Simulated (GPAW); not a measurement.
# CsNbN2 (Fd-3m): G0W0 on several meshes in GPAW

Wanted: mesh dependence and cost of G0W0 for CsNbN2 (Fd-3m).

Calculated with GPAW 26.7.0; LDA and many-body steps on it, plane waves.

**1. Set-up**

Symmetry: Fd-3m, No. 227, cubic system. Conventional cell: a = 8.962 Å, b = 8.962 Å, c = 8.962 Å, α = 90.00°, β = 90.00°, γ = 90.00°. Nearest to Cs lie 12 N at 3.72 Å and 4 Cs at 3.88 Å and 4 Nb at 3.88 Å. Nb has 4 N at 1.94 Å nearest. N has 2 Nb at 1.94 Å and 6 Cs at 3.72 Å nearest. Farther neighbours and most contacts between anions are not listed.

As a file:

```cif
data_structure
_symmetry_space_group_name_H-M 'P 1'
_symmetry_Int_Tables_number 1
_cell_length_a 6.3373
_cell_length_b 6.3373
_cell_length_c 6.3373
_cell_angle_alpha 60.000
_cell_angle_beta 60.000
_cell_angle_gamma 60.000
_cell_volume 179.97
loop_
_atom_site_label
_atom_site_type_symbol
_atom_site_fract_x
_atom_site_fract_y
_atom_site_fract_z
_atom_site_occupancy
Cs1 Cs 0.25000 0.25000 0.25000 1
Cs2 Cs 0.00000 0.00000 0.00000 1
Nb3 Nb 0.75000 0.75000 0.75000 1
Nb4 Nb 0.50000 0.50000 0.50000 1
N5 N 0.62500 0.62500 0.62500 1
N6 N 0.12500 0.62500 0.62500 1
N7 N 0.62500 0.12500 0.62500 1
N8 N 0.62500 0.62500 0.12500 1
```

The cell and positions are those that the Materials Project relaxed with its own functionals (PBE, PBE+U or r2SCAN), kept fixed. Spin-orbit coupling is left out unless a step names it.

**2. Empty states on the mesh, 2×2×2 mesh, 418 bands**

This step: GPAW 26.7.0; DFT, LDA, plane waves, PAW.

The sums over transitions need many empty states on a uniform mesh; this step solves for them.

Contents of run.py:

```python
import json
import numpy as np
from gpaw.mpi import world
from gpaw import GPAW

calc = GPAW('gs.gpw').fixed_density(kpts={'size': (2, 2, 2), 'gamma': True},
    nbands=487,
    convergence={'bands': 418},
    txt='nscf.txt')
calc.write('full.gpw', mode='all')
res = {}
kpts = calc.get_ibz_k_points()
res['kpts'] = kpts
res['eigenvalues'] = [calc.get_eigenvalues(kpt=k) for k in range(len(kpts))]
res['n_electrons'] = calc.get_number_of_electrons()

if world.rank == 0:
    with open('result.json', 'w') as f:
        json.dump(res, f, default=lambda x: x.tolist())
```

The run is started by

```console
> mpirun -n 4 gpaw python run.py
```

Numbers of over 12 decimals in the logs are rounded to 6 here.

Log:

```text
Diagonalizing LCAO Hamiltonian
Converting LCAO to pw mode
convergence criteria:
- Maximum integral of absolute [eigenst]ate change: 4e-08 eV^2 / valence electron
maximum number of iterations: 100

SCF iterations
|iter     |     time |      energy | eigst |  dens |
|iter:   1|  |             | +4.47 |       |
|iter:   2|  |             | +3.31 |       |
|iter:   3|  |             | +2.19 |       |
[...]
|iter:  14|  |             | -6.66 |       |
|iter:  15|  |             | -6.97 |       |
|iter:  16|  |             | -7.46c|       |
SCF steps: 16
  __  _  _
 | _ |_)|_||  |
 |__||  | ||/\| - 26.7.0

Input parameters:
  mode=PW(ecut=600.0),
  convergence={'bands': 418},
  gpts=array([36, 36, 36]),
  kpts=MonkhorstPack(size=(2, 2, 2), gamma=True),
  maxiter=100,
  nbands=487,
  occupations=Occupations(name='fermi-dirac', width=0.001, fixmagmom=False),
  parallel={},
  xc=XC(name='LDA')
# Writing to full.gpw (mode='all')
  [... matrices ...]

timing:  # [seconds]
  Total: 0.120  # ━━━━━━━━━━━━━━━━━━━━━━━━━━━━━━━━━━━━━━━━━━━━━━━━━━━━━━━━━━━
```

It took 2.6 min on 4 MPI ranks of Arm Neoverse V1, shared host; peak memory 1.1 GiB; 10 min of CPU time.

Numbers from this step:

```
gap                                                           : 1.557 eV
k of the valence top                                          : 0.5, 0.5, 0.5
k of the conduction bottom                                    : 0, 0, 0
least direct gap                                              : 1.569 eV
k points computed                                             : 3
lowest point of the top converged band, above the valence top : 87.7258 eV
```

On this mesh the gap is 1.557 eV.

**3. 2×2×2**

G0W0 replaces the xc potential by the self-energy, built once from these orbitals. Only a window of levels is corrected, while the sums run over the empty bands that the input names.

This step: G0W0 on LDA, plane waves, PAW.

Contents of run.py:

```python
import json
import numpy as np
from gpaw.mpi import world
from gpaw.response.g0w0 import G0W0

gw = G0W0('full.gpw',
    filename='gw',
    kpts=[0, 2],
    bands=(30, 34),
    ecut=30,
    nbands=67,
    integrate_gamma='WS',
    ppa=True)
gw.calculate()
res = {mode: {k: v for k, v in r.items() if k != 'sigma_eskwn'}
       for mode, r in gw.all_results.items()}

if world.rank == 0:
    with open('result.json', 'w') as f:
        json.dump(res, f, default=lambda x: x.tolist())
```

The run is started by

```console
> mpirun -n 4 gpaw python run.py
```

Log:

```text
Using integrator: PointIntegrator
FrequencyGridDescriptor(from 0.000+0.000j to 0.000+27.211j eV, 2 points)
Nonperiodic BCs:  [False False False]
Using integrator: PointIntegrator
FrequencyGridDescriptor(from 0.000+0.000j to 0.000+27.211j eV, 2 points)
Nonperiodic BCs:  [False False False]
  ___  _ _ _
 |   || | | |
 | | || | | |
 |__ ||_____|
 |___|

BZ k-points: Symmetries present (total): 24

  [... matrices ...]
8 k-points: 2 x 2 x 2 Monkhorst-Pack grid + [1/4,1/4,1/4]
3 k-points in the irreducible part of the Brillouin zone
       k-points in crystal coordinates                weights
   0:     0.00000000    0.00000000    0.00000000          1/8
   1:     0.50000000    0.50000000    0.00000000          3/8
   2:     0.50000000    0.50000000    0.50000000          4/8

Distributing spins, k-points and bands (1 x 2 x 4) over 4 processes
Number of blocks: 1

Quasi particle states:
k-points (IBZ indices): [0, 2]
Band range: (30, 34)
  [... matrices ...]
Computational parameters:
Plane wave cut-off: 30 eV
Number of bands: 67
Coulomb cutoff: None
Broadening: 0.1 eV

fxc modes: GW
Kernel: RPA
Using Godby-Needs plasmon-pole approximation:
  Fitting energy: i*E0, E0 = 1.000 Hartree
Summing all q:

Calculating screened Coulomb potential
No Coulomb truncation
FrequencyGridDescriptor(from 0.000+0.000j to 0.000+27.211j eV, 2 points)
Removing empty qpoint cache files...

Calculating chi0 body with:
    Ground state adapter containing:
    Number of spins: 1
    Number of kpoints: 8
    Number of irreducible kpoints: 3
    Number of completely occupied states: 32
    Number of partially occupied states: 32
    Occupied states memory: 22.78125 M / cpu

    Linear response parametrization:
    q_c: [0.0, 0.0, 0.0]
    Number of frequency points: 2
    Planewave cutoff: 30.0
    Number of bands: 67
    Number of planewaves: 65
    Broadening (eta): 1e-06
    comm.size: 4
    kncomm.size: 4
    blockcomm.size: 1

    Memory estimate of potentially large arrays:
        chi0_wGG: 0.128937 M / cpu
Integrating chi0 body.

Symmetries of q_c:
    Direct symmetries (Uq -> q): 24
    Indirect symmetries (TUq -> q): 24
In total 48 allowed symmetries.

  [... matrices ...]
3 groups of equivalent kpoints. 62.5% reduction.

Integral kind: response function
Integrating chi0 head and wings.

Symmetries of q_c:
    Direct symmetries (Uq -> q): 24
    Indirect symmetries (TUq -> q): 24
In total 48 allowed symmetries.

  [... matrices ...]
3 groups of equivalent kpoints. 62.5% reduction.

Integral kind: response function wings

Calculating chi0 body with:
    Ground state adapter containing:
    Number of spins: 1
    Number of kpoints: 8
    Number of irreducible kpoints: 3
    Number of completely occupied states: 32
    Number of partially occupied states: 32
    Occupied states memory: 22.78125 M / cpu

    Linear response parametrization:
[... the further q-points ...]

Results:
f:      Occupation numbers
eps:     KS-eigenvalues [eV]
vxc:     KS vxc [eV]
exx:     Exact exchange [eV]
sigma:   Self-energies [eV]
dsigma:  Self-energy derivatives
Z:       Renormalization factors
qp:      QP-energies [eV]

k-point 0 (0): (0.000, 0.000, 0.000)                GW
band       f     eps     vxc     exx   sigma  dsigma       Z      qp
                                                                   GW
  30   1.000   5.087 -16.790 -19.588   3.791  -0.315   0.760   5.842
  31   1.000   5.087 -16.790 -19.588   3.791  -0.315   0.760   5.842
  32   0.000   6.656 -18.282 -12.500  -3.048  -0.264   0.791   8.818
  33   0.000   6.656 -18.282 -12.500  -3.048  -0.264   0.791   8.818

k-point 1 (2): (0.500, 0.500, 0.500)                GW
band       f     eps     vxc     exx   sigma  dsigma       Z      qp
                                                                   GW
  30   1.000   4.203 -16.016 -19.176   3.922  -0.310   0.764   4.785
  31   1.000   5.099 -16.831 -19.632   3.806  -0.316   0.760   5.863
  32   0.000   7.152 -17.416 -11.778  -3.068  -0.257   0.796   9.198
  33   0.000   7.152 -17.416 -11.778  -3.068  -0.257   0.796   9.198
```

The job ended after 12 s (4 MPI ranks; peak memory 1.6 GiB).

Numbers from this step:

* G0W0 gap on the points computed: 2.955 eV
* least direct G0W0 gap on the computed points: 2.975 eV
* Z at the valence top: 0.7601
* Z at the conduction bottom: 0.7908
* starting gap on the mesh: 1.557 eV
* k of the valence top: 0.5, 0.5, 0.5
* k of the conduction bottom: 0, 0, 0

The gap on the mesh goes from 1.56 eV to 2.95 eV, a correction of +1.40 eV.

**4. Empty states on the mesh, 4×4×4 mesh, 77 bands**

This step: DFT, LDA, plane waves, PAW.

Contents of run.py:

```python
import json
import numpy as np
from gpaw.mpi import world
from gpaw import GPAW

calc = GPAW('gs.gpw').fixed_density(kpts={'size': (4, 4, 4), 'gamma': True},
    nbands=89,
    convergence={'bands': 77},
    txt='nscf.txt')
calc.write('full.gpw', mode='all')
res = {}
kpts = calc.get_ibz_k_points()
res['kpts'] = kpts
res['eigenvalues'] = [calc.get_eigenvalues(kpt=k) for k in range(len(kpts))]
res['n_electrons'] = calc.get_number_of_electrons()

if world.rank == 0:
    with open('result.json', 'w') as f:
        json.dump(res, f, default=lambda x: x.tolist())
```

The run is started by

```console
> mpirun -n 4 gpaw python run.py
```

Log:

```text
Diagonalizing LCAO Hamiltonian
Converting LCAO to pw mode
convergence criteria:
- Maximum integral of absolute [eigenst]ate change: 4e-08 eV^2 / valence electron
maximum number of iterations: 100

SCF iterations
|iter     |     time |      energy | eigst |  dens |
|iter:   1|  |             | +3.13 |       |
|iter:   2|  |             | +1.90 |       |
|iter:   3|  |             | +1.01 |       |
[...]
|iter:  12|  |             | -6.79 |       |
|iter:  13|  |             | -7.31 |       |
|iter:  14|  |             | -7.75c|       |
SCF steps: 14
  __  _  _
 | _ |_)|_||  |
 |__||  | ||/\| - 26.7.0

Input parameters:
  mode=PW(ecut=600.0),
  convergence={'bands': 77},
  gpts=array([36, 36, 36]),
  kpts=MonkhorstPack(size=(4, 4, 4), gamma=True),
  maxiter=100,
  nbands=89,
  occupations=Occupations(name='fermi-dirac', width=0.001, fixmagmom=False),
  parallel={},
  xc=XC(name='LDA')
# Writing to full.gpw (mode='all')
  [... matrices ...]

timing:  # [seconds]
  Total: 0.045  # ━━━━━━━━━━━━━━━━━━━━━━━━━━━━━━━━━━━━━━━━━━━━━━━━━━━━━━━━━━━
```

It took 33 s on 4 MPI ranks; peak memory 1.2 GiB; 2.2 min of CPU time.

Numbers from this step:

```yaml
gap: 1.557 eV
k_of_the_valence_top: 0.5, 0.5, 0.5
k_of_the_conduction_bottom: 0, 0, 0
least_direct_gap: 1.569 eV
k_points_computed: 8
lowest_point_of_the_top_converged_band_above_the_valence_top: 16.82 eV
```

On this mesh the gap is 1.557 eV.

**5. 4×4×4**

This step: G0W0 on LDA, plane waves, PAW.

Contents of run.py:

```python
import json
import numpy as np
from gpaw.mpi import world
from gpaw.response.g0w0 import G0W0

gw = G0W0('full.gpw',
    filename='gw',
    kpts=[0, 7],
    bands=(30, 34),
    ecut=30,
    nbands=67,
    integrate_gamma='WS',
    ppa=True)
gw.calculate()
res = {mode: {k: v for k, v in r.items() if k != 'sigma_eskwn'}
       for mode, r in gw.all_results.items()}

if world.rank == 0:
    with open('result.json', 'w') as f:
        json.dump(res, f, default=lambda x: x.tolist())
```

The run is started by

```console
> mpirun -n 4 gpaw python run.py
```

Log:

```text
Using integrator: PointIntegrator
FrequencyGridDescriptor(from 0.000+0.000j to 0.000+27.211j eV, 2 points)
Nonperiodic BCs:  [False False False]
Using integrator: PointIntegrator
FrequencyGridDescriptor(from 0.000+0.000j to 0.000+27.211j eV, 2 points)
Nonperiodic BCs:  [False False False]
  ___  _ _ _
 |   || | | |
 | | || | | |
 |__ ||_____|
 |___|

BZ k-points: Symmetries present (total): 24

  [... matrices ...]
64 k-points: 4 x 4 x 4 Monkhorst-Pack grid + [1/8,1/8,1/8]
8 k-points in the irreducible part of the Brillouin zone
       k-points in crystal coordinates                weights
   0:     0.00000000    0.00000000    0.00000000          1/64
   1:     0.25000000    0.25000000    0.00000000          6/64
   2:     0.25000000    0.25000000    0.25000000          8/64
[...]
6:     0.50000000    0.50000000    0.25000000         24/64
   7:     0.50000000    0.50000000    0.50000000          4/64

Distributing spins, k-points and bands (1 x 2 x 4) over 4 processes
Number of blocks: 1

Quasi particle states:
k-points (IBZ indices): [0, 7]
Band range: (30, 34)
  [... matrices ...]
Computational parameters:
Plane wave cut-off: 30 eV
Number of bands: 67
Coulomb cutoff: None
Broadening: 0.1 eV

fxc modes: GW
Kernel: RPA
Using Godby-Needs plasmon-pole approximation:
  Fitting energy: i*E0, E0 = 1.000 Hartree
Summing all q:

Calculating screened Coulomb potential
No Coulomb truncation
FrequencyGridDescriptor(from 0.000+0.000j to 0.000+27.211j eV, 2 points)
Removing empty qpoint cache files...

Calculating chi0 body with:
    Ground state adapter containing:
    Number of spins: 1
    Number of kpoints: 64
    Number of irreducible kpoints: 8
    Number of completely occupied states: 32
    Number of partially occupied states: 32
[...]
Number of frequency points: 2
    Planewave cutoff: 30.0
    Number of bands: 67
    Number of planewaves: 65
    Broadening (eta): 1e-06
    comm.size: 4
    kncomm.size: 4
    blockcomm.size: 1

    Memory estimate of potentially large arrays:
        chi0_wGG: 0.128937 M / cpu
Integrating chi0 body.

Symmetries of q_c:
    Direct symmetries (Uq -> q): 24
    Indirect symmetries (TUq -> q): 24
In total 48 allowed symmetries.

  [... matrices ...]
8 groups of equivalent kpoints. 87.5% reduction.

Integral kind: response function
Integrating chi0 head and wings.

Symmetries of q_c:
    Direct symmetries (Uq -> q): 24
    Indirect symmetries (TUq -> q): 24
In total 48 allowed symmetries.

  [... matrices ...]
8 groups of equivalent kpoints. 87.5% reduction.

Integral kind: response function wings

Calculating chi0 body with:
    Ground state adapter containing:
    Number of spins: 1
    Number of kpoints: 64
    Number of irreducible kpoints: 8
    Number of completely occupied states: 32
    Number of partially occupied states: 32
    Occupied states memory: 22.78125 M / cpu

    Linear response parametrization:
[... the further q-points ...]

Results:
f:      Occupation numbers
eps:     KS-eigenvalues [eV]
vxc:     KS vxc [eV]
exx:     Exact exchange [eV]
sigma:   Self-energies [eV]
dsigma:  Self-energy derivatives
Z:       Renormalization factors
qp:      QP-energies [eV]

k-point 0 (0): (0.000, 0.000, 0.000)                GW
band       f     eps     vxc     exx   sigma  dsigma       Z      qp
                                                                   GW
  30   1.000   5.087 -16.790 -19.127   3.420  -0.312   0.762   5.912
  31   1.000   5.087 -16.790 -19.127   3.420  -0.312   0.762   5.912
  32   0.000   6.656 -18.282 -12.907  -2.698  -0.260   0.794   8.780
[...]
k-point 1 (7): (0.500, 0.500, 0.500)                GW
band       f     eps     vxc     exx   sigma  dsigma       Z      qp
                                                                   GW
[...]
32   0.000   7.152 -17.416 -12.071  -2.794  -0.252   0.799   9.191
  33   0.000   7.152 -17.416 -12.071  -2.794  -0.252   0.799   9.191
```

Run time: 68 s. Hardware: 4 MPI ranks; peak memory 3.1 GiB.

This step gave:

```yaml
g0w0_gap_on_the_points_computed: 2.852 eV
least_direct_g0w0_gap_on_the_computed_points: 2.867 eV
z_at_the_valence_top: 0.7620
z_at_the_conduction_bottom: 0.7936
starting_gap_on_the_mesh: 1.557 eV
k_of_the_valence_top: 0.5, 0.5, 0.5
k_of_the_conduction_bottom: 0, 0, 0
```

Against G0W0 in GPAW (2×2×2 mesh, 67 bands, screening to 30 eV, Godby-Needs plasmon pole), the gap moves by −0.103 eV.

**6. The runs together**

Times are wall times on 4 MPI ranks of Arm Neoverse V1, shared host, good to a factor of about two.

```
  run   mesh  bands  screening cutoff (eV)  DFT gap (eV)  gap on the mesh (eV)  direct (eV)  time
2×2×2  2×2×2     67                     30         1.557                 2.955        2.975  12 s
4×4×4  4×4×4     67                     30         1.557                 2.852        2.867  68 s
```

**7. Summary of results**

```yaml
2x2x2: 2.955 eV
4x4x4: 2.852 eV
known_limits: not at the basis limit; no spin-orbit coupling; coarse k mesh
```

4×4×4: −0.103 eV against 2×2×2. Bands and cutoff are finite, so the gap is not at the basis limit. The miss can reach some tenths of an eV and take either sign; the mesh is an error of its own. These stock PAW sets were not made for GW. In the G0W0 runs levels were corrected at 2 k points alone, so a gap called «on the mesh» is the least over those, and an edge elsewhere would be missed. The 2×2×2 mesh is coarse for this cell, which bears on the long-range parts of exchange and screening. Mesh or cutoff lie under what a gap needs, so these runs test behaviour and cost; their gaps are not to be quoted. The many-body steps are scalar-relativistic: spin-orbit coupling is not in them.

[Paths, hosts, dates, memory and timing lines, banners, echoed tables and standing remarks are left out of the program output.]

[Logs are printed without paths, hosts, clocks, repeated set-up lines and the standing remarks that a program may print on its own settings, such as how far it seeks lower states.]

[Runs of the session that timed out or met a known fault of the program may be left out.]

[Hosts, paths, dates, database ids (printed as entryN), source tags and the programs' standing remarks are cut or masked in the printed files.]
